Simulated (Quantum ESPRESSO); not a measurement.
# LiF (Fm-3m): phonons against volume, part 3 of 9

Aim: how the vibrations of LiF shift with volume, and the expansion that follows.

Experimental results on record:
- volume expansion coefficient 99.6 1e-6/K and heat capacity C_P per formula unit 42 J/mol/K near room temperature (given in “High-Throughput Prediction of Finite-Temperature Properties using the Quasi-Harmonic Approximation”, 2016, arXiv:1603.06924)
- volume expansion coefficient 106.5 1e-6/K near room temperature (given in “Descriptors for thermal expansion in solids”, 2017, arXiv:1701.03966)

Quantum ESPRESSO 7.5; DFT LDA, scalar-relativistic, plane waves, PseudoDojo norm-conserving pseudopotentials.

So far. Step 2 (Probe on a coarse mesh): The start is under -6.7 GPa at this level and looks like an insulator or semiconductor on this mesh. Step 3 (Relaxation): After the last step pw.x solved the final cell once more on a basis chosen for it, which moves the energy without moving the atoms.

## Step 4: Self-consistent run

A tight ground state at this cell gives the energy of this member; its pressure is the stress at this cutoff, which can carry an offset from the finite basis.

scf.in

```
&CONTROL
  calculation = 'scf'
  prefix      = 'x'
  outdir      = './tmp'
  pseudo_dir  = './pseudo'
  tprnfor     = .true.
  tstress     = .true.
/
&SYSTEM
  ibrav       = 0
  nat         = 2
  ntyp        = 2
  ecutwfc     = 84.0
  occupations = 'fixed'
  nbnd        = 7
/
&ELECTRONS
  conv_thr         = 1.0d-12
  mixing_beta      = 0.7
  electron_maxstep = 100
/
ATOMIC_SPECIES
 Li      6.9400  Li.upf
 F      18.9984  F.upf
CELL_PARAMETERS angstrom
     0.000000000    1.952431190    1.952431190
     1.952431190    0.000000000    1.952431190
     1.952431190    1.952431190    0.000000000
ATOMIC_POSITIONS crystal
 Li     0.000000000   0.000000000   0.000000000
 F      0.500000000   0.500000000   0.500000000
K_POINTS automatic
 12 12 12 0 0 0
```

Started as:

```
> OMP_NUM_THREADS=1 mpirun -n 8 pw.x -nk 8 -in scf.in > scf.out
```

Log:

```text
[banner, memory and clock lines left out]
Program PWSCF v.7.5

     Message from routine setup:
     using ibrav=0 with symmetry is DISCOURAGED, use correct ibrav instead

     G-vector sticks info

     bravais-lattice index     =            0
     lattice parameter (alat)  =       5.2178  a.u.
     unit-cell volume          =     100.4509 (a.u.)^3
     number of atoms/cell      =            2
     number of atomic types    =            2
     number of electrons       =        10.00
     number of Kohn-Sham states=            7
     kinetic-energy cutoff     =      84.0000  Ry
     charge density cutoff     =     336.0000  Ry
     scf convergence threshold =      1.0E-12
     mixing beta               =       0.7000
     number of iterations used =            8  plain     mixing
     Exchange-correlation= SLA  PW   NOGX NOGC
                           (   1   4   0   0   0   0   0)

     celldm(1)=   5.217826  celldm(2)=   0.000000  celldm(3)=   0.000000
     celldm(4)=   0.000000  celldm(5)=   0.000000  celldm(6)=   0.000000

     crystal axes: (cart. coord. in units of alat)
               a(1) = (   0.000000   0.707107   0.707107 )
               a(2) = (   0.707107   0.000000   0.707107 )
               a(3) = (   0.707107   0.707107   0.000000 )

     reciprocal axes: (cart. coord. in units 2 pi/alat)
               b(1) = ( -0.707107  0.707107  0.707107 )
               b(2) = (  0.707107 -0.707107  0.707107 )
               b(3) = (  0.707107  0.707107 -0.707107 )

     PseudoPot. # 1 for Li read from file:
     ./pseudo/Li.upf
     Pseudo is Norm-conserving, Zval =  3.0
     Using radial grid of 1944 points,  4 beta functions with:
                l(1) =   0
                l(2) =   0
                l(3) =   1
                l(4) =   1

     PseudoPot. # 2 for F  read from file:
     ./pseudo/F.upf
     Pseudo is Norm-conserving + core correction, Zval =  7.0
     Using radial grid of  824 points,  5 beta functions with:
                l(1) =   0
                l(2) =   0
                l(3) =   1
                l(4) =   1
                l(5) =   2

     atomic species   valence    mass     pseudopotential
     Li                3.00     6.94000     Li( 1.00)
     F                 7.00    18.99840     F ( 1.00)

     48 Sym. Ops., with inversion, found

   Cartesian axes

     site n.     atom                  positions (alat units)
         1        Li     tau(   1) = (   0.0000000   0.0000000   0.0000000  )
         2        F      tau(   2) = (   0.7071068   0.7071068   0.7071068  )

     number of k points=    72
                       cart. coord. in units 2pi/alat
        k(    1) = (   0.0000000   0.0000000   0.0000000), wk =   0.0011574
        k(    2) = (   0.0589256   0.0589256  -0.0589256), wk =   0.0092593
        k(    3) = (   0.1178511   0.1178511  -0.1178511), wk =   0.0092593
        k(    4) = (   0.1767767   0.1767767  -0.1767767), wk =   0.0092593
        k(    5) = (   0.2357023   0.2357023  -0.2357023), wk =   0.0092593
        k(    6) = (   0.2946278   0.2946278  -0.2946278), wk =   0.0092593
        k(    7) = (  -0.3535534  -0.3535534   0.3535534), wk =   0.0046296
        k(    8) = (   0.1178511   0.0000000  -0.0000000), wk =   0.0069444
        k(    9) = (   0.1767767   0.0589256  -0.0589256), wk =   0.0277778
        k(   10) = (   0.2357023   0.1178511  -0.1178511), wk =   0.0277778
        k(   11) = (   0.2946278   0.1767767  -0.1767767), wk =   0.0277778
        k(   12) = (   0.3535534   0.2357023  -0.2357023), wk =   0.0277778
        k(   13) = (  -0.2946278  -0.4124790   0.4124790), wk =   0.0277778
        k(   14) = (  -0.2357023  -0.3535534   0.3535534), wk =   0.0277778
        k(   15) = (  -0.1767767  -0.2946278   0.2946278), wk =   0.0277778
        k(   16) = (  -0.1178511  -0.2357023   0.2357023), wk =   0.0277778
[...]
k(   65) = (  -0.2357023  -0.4714045   0.7071068), wk =   0.0277778
        k(   66) = (  -0.1767767  -0.4124790   0.6481812), wk =   0.0555556
        k(   67) = (  -0.1178511  -0.3535534   0.5892557), wk =   0.0277778
        k(   68) = (  -0.1178511  -0.4714045   0.7071068), wk =   0.0277778
        k(   69) = (  -0.0589256  -0.4124790   0.6481812), wk =   0.0555556
        k(   70) = (   0.0000000  -0.3535534   0.5892557), wk =   0.0277778
        k(   71) = (  -0.7071068   0.2357023   0.0000000), wk =   0.0138889
        k(   72) = (  -0.7071068   0.3535534   0.0000000), wk =   0.0069444

     Dense  grid:    10417 G-vectors     FFT dimensions: (  32,  32,  32)

     Initial potential from superposition of free atoms

     starting charge       9.9953, renormalised to      10.0000
     Starting wfcs are    6 randomized atomic wfcs +    1 random wfcs

     per-process dynamical memory:    12.0 Mb

     Self-consistent Calculation

     iteration #  1     ecut=    84.00 Ry     beta= 0.70
     Davidson diagonalization with overlap
     ethr =  1.00E-02,  avg # of iterations =  3.7

     total energy              =     -63.62213439 Ry
     estimated scf accuracy    <       0.10153447 Ry

     iteration #  2     ecut=    84.00 Ry     beta= 0.70
     Davidson diagonalization with overlap
     ethr =  1.02E-03,  avg # of iterations =  2.0

     total energy              =     -63.65107538 Ry
     estimated scf accuracy    <       0.06014655 Ry

     iteration #  3     ecut=    84.00 Ry     beta= 0.70
     Davidson diagonalization with overlap
     ethr =  6.01E-04,  avg # of iterations =  2.0

     total energy              =     -63.66313348 Ry
     estimated scf accuracy    <       0.00040711 Ry

     iteration #  4     ecut=    84.00 Ry     beta= 0.70
     Davidson diagonalization with overlap
     ethr =  4.07E-06,  avg # of iterations =  3.0

     total energy              =     -63.66318409 Ry
     estimated scf accuracy    <       0.00003442 Ry

     iteration #  5     ecut=    84.00 Ry     beta= 0.70
     Davidson diagonalization with overlap
     ethr =  3.44E-07,  avg # of iterations =  2.3

     total energy              =     -63.66318955 Ry
     estimated scf accuracy    <       0.00000016 Ry

     iteration #  6     ecut=    84.00 Ry     beta= 0.70
     Davidson diagonalization with overlap
     ethr =  1.64E-09,  avg # of iterations =  2.0

     total energy              =     -63.66318959 Ry
     estimated scf accuracy    <       0.00000004 Ry

     iteration #  7     ecut=    84.00 Ry     beta= 0.70
     Davidson diagonalization with overlap
     ethr =  4.24E-10,  avg # of iterations =  2.0

     total energy              =     -63.66318959 Ry
     estimated scf accuracy    <          8.2E-10 Ry

     iteration #  8     ecut=    84.00 Ry     beta= 0.70
     Davidson diagonalization with overlap
     ethr =  8.22E-12,  avg # of iterations =  2.0

     total energy              =     -63.66318959 Ry
     estimated scf accuracy    <          6.0E-12 Ry

     iteration #  9     ecut=    84.00 Ry     beta= 0.70
     Davidson diagonalization with overlap
     ethr =  1.00E-13,  avg # of iterations =  1.2

     total energy              =     -63.66318959 Ry
     estimated scf accuracy    <          3.2E-12 Ry

     iteration # 10     ecut=    84.00 Ry     beta= 0.70
     Davidson diagonalization with overlap
     ethr =  1.00E-13,  avg # of iterations =  1.0

     End of self-consistent calculation

          k = 0.0000 0.0000 0.0000 (  1291 PWs)   bands (ev):

   -38.2282 -18.4819   1.2856   1.2856   1.2856  11.0412  26.0066

          k = 0.0589 0.0589-0.0589 (  1309 PWs)   bands (ev):

   -38.2214 -18.4508   1.0590   1.2668   1.2668  11.2394  23.5741

          k = 0.1179 0.1179-0.1179 (  1315 PWs)   bands (ev):

   -38.2027 -18.3640   0.4773   1.2165   1.2165  11.7045  21.2638

          k = 0.1768 0.1768-0.1768 (  1323 PWs)   bands (ev):

   -38.1772 -18.2405  -0.2511   1.1499   1.1499  12.1441  19.6977

          k = 0.2357 0.2357-0.2357 (  1308 PWs)   bands (ev):

   -38.1516 -18.1108  -0.9263   1.0854   1.0854  12.3179  18.9589

          k = 0.2946 0.2946-0.2946 (  1305 PWs)   bands (ev):

   -38.1329 -18.0117  -1.3962   1.0396   1.0396  12.2658  18.7996

          k =-0.3536-0.3536 0.3536 (  1308 PWs)   bands (ev):

   -38.1260 -17.9744  -1.5641   1.0232   1.0232  12.2123  18.8090

          k = 0.1179 0.0000-0.0000 (  1299 PWs)   bands (ev):

   -38.2192 -18.4397   1.0887   1.2035   1.2035  11.3191  24.2930

          k = 0.1768 0.0589-0.0589 (  1311 PWs)   bands (ev):

   -38.2045 -18.3694   0.6406   1.1147   1.1754  11.7343  21.8474

          k = 0.2357 0.1179-0.1179 (  1323 PWs)   bands (ev):

   -38.1814 -18.2549  -0.0387   1.0257   1.1144  12.2443  19.9878

          k = 0.2946 0.1768-0.1768 (  1315 PWs)   bands (ev):

   -38.1560 -18.1234  -0.7253   0.9606   1.0148  12.5665  18.9267

          k = 0.3536 0.2357-0.2357 (  1314 PWs)   bands (ev):

   -38.1351 -18.0105  -1.2561   0.9048   0.9359  12.6076  18.5482

          k =-0.2946-0.4125 0.4125 (  1314 PWs)   bands (ev):

   -38.1244 -17.9508  -1.5184   0.8148   0.9570  12.5469  18.4791

          k =-0.2357-0.3536 0.3536 (  1300 PWs)   bands (ev):

   -38.1266 -17.9641  -1.4587   0.7688   1.0178  12.5550  18.4588

          k =-0.1768-0.2946 0.2946 (  1306 PWs)   bands (ev):

   -38.1413 -18.0459  -1.0900   0.7795   1.1028  12.5944  18.5510

          k =-0.1179-0.2357 0.2357 (  1315 PWs)   bands (ev):

   -38.1644 -18.1697  -0.4913   0.8471   1.1906  12.4582  19.0911

          k =-0.0589-0.1768 0.1768 (  1318 PWs)   bands (ev):

[...]
k =-0.0000-0.1179 0.1179 (  1311 PWs)   bands (ev):

[...]
k = 0.2357 0.0000-0.0000 (  1311 PWs)   bands (ev):

[...]
k = 0.2946 0.0589-0.0589 (  1320 PWs)   bands (ev):

[...]
k = 0.3536 0.1179-0.1179 (  1315 PWs)   bands (ev):

[...]
k = 0.4125 0.1768-0.1768 (  1304 PWs)   bands (ev):

[...]
k =-0.2357-0.4714 0.4714 (  1310 PWs)   bands (ev):

[...]
k =-0.1768-0.4125 0.4125 (  1299 PWs)   bands (ev):

[...]
k =-0.1179-0.3536 0.3536 (  1299 PWs)   bands (ev):

[...]
k =-0.0589-0.2946 0.2946 (  1318 PWs)   bands (ev):

[...]
k = 0.0000-0.2357 0.2357 (  1313 PWs)   bands (ev):

[...]
k = 0.3536 0.0000 0.0000 (  1299 PWs)   bands (ev):

[...]
k = 0.4125 0.0589-0.0589 (  1309 PWs)   bands (ev):

[...]
k = 0.4714 0.1179-0.1179 (  1302 PWs)   bands (ev):

[...]
k =-0.1768-0.5303 0.5303 (  1301 PWs)   bands (ev):

[...]
k =-0.1179-0.4714 0.4714 (  1304 PWs)   bands (ev):

[...]
k =-0.0589-0.4125 0.4125 (  1307 PWs)   bands (ev):

[...]
k = 0.0000-0.3536 0.3536 (  1312 PWs)   bands (ev):

[...]
k = 0.4714 0.0000-0.0000 (  1299 PWs)   bands (ev):

[...]
k = 0.5303 0.0589-0.0589 (  1303 PWs)   bands (ev):

[...]
k =-0.1179-0.5893 0.5893 (  1300 PWs)   bands (ev):

[...]
k =-0.0589-0.5303 0.5303 (  1305 PWs)   bands (ev):

[...]
k = 0.5893 0.0000-0.0000 (  1298 PWs)   bands (ev):

[...]
k = 0.0000-0.5893 0.5893 (  1310 PWs)   bands (ev):

[...]
k =-0.7071 0.0000 0.0000 (  1298 PWs)   bands (ev):

[...]
k = 0.2357 0.1179 0.0000 (  1319 PWs)   bands (ev):

[...]
k = 0.2946 0.1768-0.0589 (  1313 PWs)   bands (ev):

[...]
k = 0.3536 0.2357-0.1179 (  1311 PWs)   bands (ev):

[...]
k = 0.3536 0.1179 0.0000 (  1313 PWs)   bands (ev):

[...]
k = 0.4125 0.1768-0.0589 (  1303 PWs)   bands (ev):

[...]
k = 0.0000-0.2357 0.3536 (  1314 PWs)   bands (ev):

[...]
k = 0.4714 0.1179-0.0000 (  1308 PWs)   bands (ev):

[...]
k =-0.1179-0.5893 0.7071 (  1306 PWs)   bands (ev):

[...]
k =-0.0589-0.5303 0.6482 (  1299 PWs)   bands (ev):

[...]
k =-0.0000-0.4714 0.5893 (  1304 PWs)   bands (ev):

[...]
k =-0.7071 0.1179-0.0000 (  1304 PWs)   bands (ev):

[...]
k =-0.2357-0.4714 0.7071 (  1300 PWs)   bands (ev):

   -38.1215 -17.8539  -1.1340  -0.1923   0.6847  14.5580  17.4805

          k =-0.1768-0.4125 0.6482 (  1300 PWs)   bands (ev):

   -38.1098 -17.7660  -1.2521  -0.5427   0.6022  15.0279  17.1185

          k =-0.1179-0.3536 0.5893 (  1302 PWs)   bands (ev):

   -38.1056 -17.7331  -1.2827  -0.6790   0.5671  15.1577  17.0663

          k =-0.1179-0.4714 0.7071 (  1306 PWs)   bands (ev):

   -38.1051 -17.6994  -1.5496  -0.4585   0.4143  15.8755  17.1145

          k =-0.0589-0.4125 0.6482 (  1299 PWs)   bands (ev):

   -38.1007 -17.6686  -1.4047  -0.8141   0.4187  16.2101  16.8347

          k = 0.0000-0.3536 0.5893 (  1297 PWs)   bands (ev):

   -38.1025 -17.6934  -1.0979  -1.0496   0.4904  15.8851  16.7768

          k =-0.7071 0.2357 0.0000 (  1300 PWs)   bands (ev):

   -38.0993 -17.6378  -1.7190  -0.5541   0.3185  16.6160  16.9944

          k =-0.7071 0.3536 0.0000 (  1316 PWs)   bands (ev):

   -38.0988 -17.6487  -1.1612  -1.1612   0.3882  16.7147  16.7147

     highest occupied, lowest unoccupied level (ev):     1.2867   11.0412

!    total energy              =     -63.66318959 Ry
     estimated scf accuracy    <          5.4E-14 Ry

     The total energy is the sum of the following terms:
     one-electron contribution =     -22.93471705 Ry
     hartree contribution      =      15.67231379 Ry
     xc contribution           =     -14.16122900 Ry
     ewald contribution        =     -42.23955734 Ry

     convergence has been achieved in  10 iterations

     Forces acting on atoms (cartesian axes, Ry/au):

     atom    1 type  1   force =     0.00000000    0.00000000    0.00000000
     atom    2 type  2   force =     0.00000000    0.00000000    0.00000000

     Total force =     0.000000     Total SCF correction =     0.000000

     Computing stress (Cartesian axis) and pressure

          total   stress  (Ry/bohr**3)                   (kbar)     P=       -0.09
  -0.00000061  -0.00000000  -0.00000000           -0.09       -0.00       -0.00
  -0.00000000  -0.00000061  -0.00000000           -0.00       -0.09       -0.00
  -0.00000000  -0.00000000  -0.00000061           -0.00       -0.00       -0.09

     XML data file, charge density, pseudopotentials, collected wavefunctions
```

Wall time 1.7 s (8 MPI ranks of Arm Neoverse V2, shared host).

Numbers from this step:

* gap on the k-mesh: 9.755 eV

On a basis chosen for the relaxed cell the pressure is -0.009 GPa, small enough for phonons.

[end of part 3 of 9]

[Logs are printed without paths, hosts, clocks, repeated set-up lines and the standing remarks that a program may print on its own settings, such as how far it seeks lower states.]

[Hosts, paths, dates, database ids (printed as entryN), source tags and the programs' standing remarks are cut or masked in the printed files.]

[A step with changed settings may run another functional than the one named; its input shows which.]

[Of the runs on displaced cells, only some may be shown.]
